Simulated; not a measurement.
# Magnetic state of CaIrO3 from several starts, part 3 of 3

Aim: find out whether CaIrO3 carries moments, and which collinear order costs least.

Plane-wave spin-polarised DFT; first run at PBE with U = 2 eV on Ir d; each input names its own settings.

So far, largest site moment (μB): step 2 (order 1, typed as ferro ++) 0.423; step 4 (start 3: antiferro q=(1/2,1/2,0) +−−+) 0.367; step 5 (start 4: antiferro q=(0,1/2,0) +−−+) 0.395; step 6 (start 5: antiferro q=(0,0,1/2) +−+−) 0.385; step 7 (order 6, typed as antiferro +−) 0.368.

## Step 8: Start 7: antiferro q=(1/2,1/2,0) +−−+

Level of this step: PBE with U = 2 eV on Ir d; plane-wave spin-polarised DFT, collinear, default PAW files, self-consistent single point.

An open shell under U can end in several orbital states, so this order is run again from the occupation matrices of the lowest run so far.

input.yaml

```yaml
crystal:
  lattice:
    - [3.1466, -9.869, 0.0]
    - [3.1466, 0.0, 0.0]
    - [0.0, 0.0, 7.3019]
  atoms:
    - { symbol: Ca, position: [0.7498, 0.7502, 0.25] }
    - { symbol: Ca, position: [0.2498, 0.7502, 0.25] }
    - { symbol: Ca, position: [0.2502, 0.2498, 0.75] }
    - { symbol: Ca, position: [0.7502, 0.2498, 0.75] }
    - { symbol: Ir, position: [0.0, 0.0, 0.0], spin: 1.0 }
    - { symbol: Ir, position: [0.5, 0.0, 0.0], spin: -1.0 }
    - { symbol: Ir, position: [0.0, 0.0, 0.5], spin: -1.0 }
    - { symbol: Ir, position: [0.5, 0.0, 0.5], spin: 1.0 }
    - { symbol: O, position: [0.4244, 0.0756, 0.25] }
    - { symbol: O, position: [0.9244, 0.0756, 0.25] }
    - { symbol: O, position: [0.5756, 0.9244, 0.75] }
    - { symbol: O, position: [0.0756, 0.9244, 0.75] }
    - { symbol: O, position: [0.1276, 0.3724, 0.4495] }
    - { symbol: O, position: [0.6276, 0.3724, 0.4495] }
    - { symbol: O, position: [0.8724, 0.6276, 0.9495] }
    - { symbol: O, position: [0.3724, 0.6276, 0.9495] }
    - { symbol: O, position: [0.8724, 0.6276, 0.5505] }
    - { symbol: O, position: [0.3724, 0.6276, 0.5505] }
    - { symbol: O, position: [0.1276, 0.3724, 0.0505] }
    - { symbol: O, position: [0.6276, 0.3724, 0.0505] }
magnetization:
  spin_polarized: true
kpoints:
  mp_grid: { grid: [4, 8, 4] }
hamiltonian:
  xc: pbe
  hubbard:
    occupation_matrices:
      a2_more:
        matrix:
          - [0.6182, 0.0001, 0.2245, 0.0654, 0.0]
          - [0.0001, 0.9131, 0.0001, 0.0, -0.1409]
          - [0.2245, 0.0001, 0.8417, -0.037, 0.0002]
          - [0.0654, 0.0, -0.037, 0.9713, -0.0001]
          - [0.0, -0.1409, 0.0002, -0.0001, 0.4852]
      a2_less:
        matrix:
          - [0.6039, -0.0003, 0.2312, 0.0633, 0.0001]
          - [-0.0003, 0.4488, -0.0003, -0.0004, -0.0005]
          - [0.2312, -0.0003, 0.8354, -0.0351, -0.0001]
          - [0.0633, -0.0004, -0.0351, 0.9679, 0.0002]
          - [0.0001, -0.0005, -0.0001, 0.0002, 0.4229]
      a3_more:
        matrix:
          - [0.6182, -0.0001, -0.2245, 0.0654, 0.0]
          - [-0.0001, 0.9131, 0.0001, 0.0, 0.1409]
          - [-0.2245, 0.0001, 0.8417, 0.037, -0.0002]
          - [0.0654, 0.0, 0.037, 0.9713, -0.0001]
          - [0.0, 0.1409, -0.0002, -0.0001, 0.4852]
      a3_less:
        matrix:
          - [0.6039, 0.0003, -0.2312, 0.0633, 0.0001]
          - [0.0003, 0.4488, -0.0003, 0.0004, 0.0005]
          - [-0.2312, -0.0003, 0.8354, 0.0351, 0.0001]
          - [0.0633, 0.0004, 0.0351, 0.9679, 0.0002]
          - [0.0001, 0.0005, 0.0001, 0.0002, 0.4229]
    sites:
      - { site: 4, l: d, u_eff: 2.0, starting_ns: [{ spin: up, occupation_matrix: a2_more }, { spin: down, occupation_matrix: a2_less }] }
      - { site: 5, l: d, u_eff: 2.0, starting_ns: [{ spin: up, occupation_matrix: a2_less }, { spin: down, occupation_matrix: a2_more }] }
      - { site: 6, l: d, u_eff: 2.0, starting_ns: [{ spin: up, occupation_matrix: a3_less }, { spin: down, occupation_matrix: a3_more }] }
      - { site: 7, l: d, u_eff: 2.0, starting_ns: [{ spin: up, occupation_matrix: a3_more }, { spin: down, occupation_matrix: a3_less }] }
scf:
  occupations: { method: fermi_dirac, width: 0.02 }
  lower_state_search: "off"
checkpoint:
  write: ground.run
  compress: false
  write_wavefunctions: false
  write_every: 100000
```

Run with:

```sh
dft run input.yaml --threads 8 --pin off --max-ram 15360MiB --backend cpu --events-out ev --progress --plain --runs-dir out
```

Numbers of over 12 decimals in the logs are rounded to 6 here.

Output:

```text
[...]
Crystal: 20 atoms, lattice volume = 226.752 Å³
Basis set: ecut = 420 eV, 4427 PW (Γ)
Bands: 112, of which v1, the nominal top of the filled ones, is band 90 counted from 1 (89 counted from 0)
Symmetry: 4 space group operations
k-points: 54 of 128
[...]
Starting moments: Σ|m| = 4 μB on 4 of 20 sites
[...]
Free energy (F): -61815.855441 eV
[...]
Internal energy: -61815.851297 eV  (E = F + TS)
E sigma→0 (E₀):  -61815.853369 eV
Entropy (-TS):   -0.004144 eV (-0.207 meV/atom)
Fermi energy:    12.595435 eV
[...]
--- Specified on-site occupations, and those of the state reported ---
  electrons in the specified blocks: 28.4336 specified, 28.4857 found
[...]
Occupation matrices written to <dir>
[key lines of the parts left out:]
SCF converged after 15 iterations
Magnetization: 0.0000 μB (90.0000 up, 90.0000 down)
```

The job ended after 15 s (8 threads of Intel Xeon 6975P-C (Granite Rapids), shared host; peak memory 2.8 GiB).

The run ends antiferromagnetic, with moments up to 0.367 μB, 1.10 meV an atom below the first run in free energy.

It ends on the same state as the earlier run of this order.

## Step 9: Start 8: ferro ++

The same order again, its shells started from the orbital state of the lowest run.

input.yaml

```yaml
crystal:
  lattice:
    - [1.5733, -4.9345, 0.0]
    - [1.5733, 4.9345, 0.0]
    - [0.0, 0.0, 7.3019]
  atoms:
    - { symbol: Ca, position: [0.2498, 0.7502, 0.25] }
    - { symbol: Ca, position: [0.7502, 0.2498, 0.75] }
    - { symbol: Ir, position: [0.0, 0.0, 0.0], spin: 1.0 }
    - { symbol: Ir, position: [0.0, 0.0, 0.5], spin: 1.0 }
    - { symbol: O, position: [0.9244, 0.0756, 0.25] }
    - { symbol: O, position: [0.0756, 0.9244, 0.75] }
    - { symbol: O, position: [0.6276, 0.3724, 0.4495] }
    - { symbol: O, position: [0.3724, 0.6276, 0.9495] }
    - { symbol: O, position: [0.3724, 0.6276, 0.5505] }
    - { symbol: O, position: [0.6276, 0.3724, 0.0505] }
magnetization:
  spin_polarized: true
kpoints:
  mp_grid: { grid: [8, 8, 4] }
hamiltonian:
  xc: pbe
  hubbard:
    occupation_matrices:
      a2_more:
        matrix:
          - [0.6182, 0.0001, 0.2245, 0.0654, 0.0]
          - [0.0001, 0.9131, 0.0001, 0.0, -0.1409]
          - [0.2245, 0.0001, 0.8417, -0.037, 0.0002]
          - [0.0654, 0.0, -0.037, 0.9713, -0.0001]
          - [0.0, -0.1409, 0.0002, -0.0001, 0.4852]
      a2_less:
        matrix:
          - [0.6039, -0.0003, 0.2312, 0.0633, 0.0001]
          - [-0.0003, 0.4488, -0.0003, -0.0004, -0.0005]
          - [0.2312, -0.0003, 0.8354, -0.0351, -0.0001]
          - [0.0633, -0.0004, -0.0351, 0.9679, 0.0002]
          - [0.0001, -0.0005, -0.0001, 0.0002, 0.4229]
      a3_more:
        matrix:
          - [0.6182, -0.0001, -0.2245, 0.0654, 0.0]
          - [-0.0001, 0.9131, 0.0001, 0.0, 0.1409]
          - [-0.2245, 0.0001, 0.8417, 0.037, -0.0002]
          - [0.0654, 0.0, 0.037, 0.9713, -0.0001]
          - [0.0, 0.1409, -0.0002, -0.0001, 0.4852]
      a3_less:
        matrix:
          - [0.6039, 0.0003, -0.2312, 0.0633, 0.0001]
          - [0.0003, 0.4488, -0.0003, 0.0004, 0.0005]
          - [-0.2312, -0.0003, 0.8354, 0.0351, 0.0001]
          - [0.0633, 0.0004, 0.0351, 0.9679, 0.0002]
          - [0.0001, 0.0005, 0.0001, 0.0002, 0.4229]
    sites:
      - { site: 2, l: d, u_eff: 2.0, starting_ns: [{ spin: up, occupation_matrix: a2_more }, { spin: down, occupation_matrix: a2_less }] }
      - { site: 3, l: d, u_eff: 2.0, starting_ns: [{ spin: up, occupation_matrix: a3_more }, { spin: down, occupation_matrix: a3_less }] }
scf:
  occupations: { method: fermi_dirac, width: 0.02 }
  lower_state_search: "off"
checkpoint:
  write: ground.run
  compress: false
  write_wavefunctions: false
  write_every: 100000
```

Output:

```text
[...]
Crystal: 10 atoms, lattice volume = 113.376 Å³
Basis set: ecut = 420 eV, 2201 PW (Γ)
Bands: 56, of which v1, the nominal top of the filled ones, is band 45 counted from 1 (44 counted from 0)
Symmetry: 4 space group operations
k-points: 102 of 256
[...]
Starting moments: Σ|m| = 2 μB on 2 of 10 sites
[...]
Free energy (F): -30907.916756 eV
[...]
Internal energy: -30907.912970 eV  (E = F + TS)
E sigma→0 (E₀):  -30907.914863 eV
Entropy (-TS):   -0.003785 eV (-0.379 meV/atom)
Fermi energy:    12.585722 eV
[...]
--- Specified on-site occupations, and those of the state reported ---
  electrons in the specified blocks: 14.2168 specified, 14.2573 found
[...]
Occupation matrices written to <dir>
[key lines of the parts left out:]
SCF converged after 16 iterations
Magnetization: 1.9995 μB (45.9997 up, 44.0003 down)
```

The job ended after 9.8 s (8 threads; peak memory 1.4 GiB).

The run ends ferromagnetic, with moments up to 0.423 μB.

It ends on the same state as the earlier run of this order.

## Step 10: Energies of the orders

Lowest of the starts tried; no proof of the ground state. Ranking, by row:

```tsv
typed order	final state	order kept	energy over the lowest (meV an atom)	energy (meV a magnetic atom)	largest moment (μB)	net moment (μB a cell)	atoms
antiferro q=(0,1/2,0) +--+	antiferromagnetic	yes	0	0	0.395	0	20
antiferro q=(0,0,1/2) +-+-	antiferromagnetic	yes	2.099	10.49	0.385	0	20
antiferro +-	antiferromagnetic	yes	2.595	12.98	0.368	0	10
antiferro q=(1/2,1/2,0) +--+	antiferromagnetic	yes	2.694	13.47	0.367	0	20
ferro ++	ferromagnetic	yes	3.79	18.95	0.423	1.999	10
```

## Step 11: Do the couplings give these energies?

Couplings from a run on the lowest state (constrained moments), the nearest shells, then any above a tenth of the largest J:

```tsv
pair	distance (Å)	mean J (meV)	range within the shell (meV)
Ir–Ir	3.15	-3.06	0
Ir–Ir	3.65	-9.47	0
Ir–Ir	4.82	0.364	0
Ir–Ir	5.18	0.0121	0.011
Ir–Ir	6.29	-0.587	0
Ir–Ir	6.34	-0.00296	0.0055
Ir–Ir	6.83	0.0350	0.022
Ir–Ir	7.28	-0.115	0
Ir–Ir	7.30	-1.22	0
```

With E = −Σ J e·e over ordered pairs, summed pair by pair out to 10.95 Å, the orders cost (meV a magnetic atom):

```tsv
typed order	self-consistent	from the couplings
antiferro q=(0,1/2,0) +--+	0.0	0.0
antiferro q=(0,0,1/2) +-+-	10.5	29.2
antiferro +-	13.0	17.5
antiferro q=(1/2,1/2,0) +--+	13.5	17.9
ferro ++	19.0	53.6
```

## Step 12: Outcome

| Item | Value |
| --- | --- |
| lowest state found | antiferromagnetic (typed antiferro q=(0,1/2,0) +−−+) |
| largest site moment in that state | 0.395 μB |
| net moment a cell in that state | 0 μB |
| next state | antiferromagnetic, 10.5 meV a magnetic atom higher |

What this shows: Of the runs that finished, the antiferromagnetic state from the start «antiferro q=(0,1/2,0) +−−+» lies lowest, with moments up to 0.395 μB, 10 meV a magnetic atom below the next, another antiferromagnetic state. The couplings rank the orders otherwise than the self-consistent runs; why was not tested.

**Limits.** Only free energies at a smearing of 0.02 eV are compared; with states at the Fermi level the differences shift at zero width. Only 5 distinct end states were reached, which is no proof of the ground state: further patterns and wavevectors are not in the ranking. The cell is a database entry; whether it is the phase that this substance takes at low temperature was not checked, so the results belong to this structure alone. The self-consistent state leaves out spin–orbit coupling, though moments sit on 4d or 5d atoms. The program's own search for lower states was off in the run that this rests on.

[Logs and program files are shortened in this print: banners, set-up blocks, solver, clock and traceback lines can be left out without a mark of their own.]

[Logs are printed without paths, hosts, clocks, repeated set-up lines and the standing remarks that a program may print on its own settings, such as how far it seeks lower states.]

[Hosts, paths, dates, database ids (printed as entryN), source tags and the programs' standing remarks are cut or masked in the printed files.]

[Where a cell is said to come from a database of computed structures, the database is the Materials Project.]
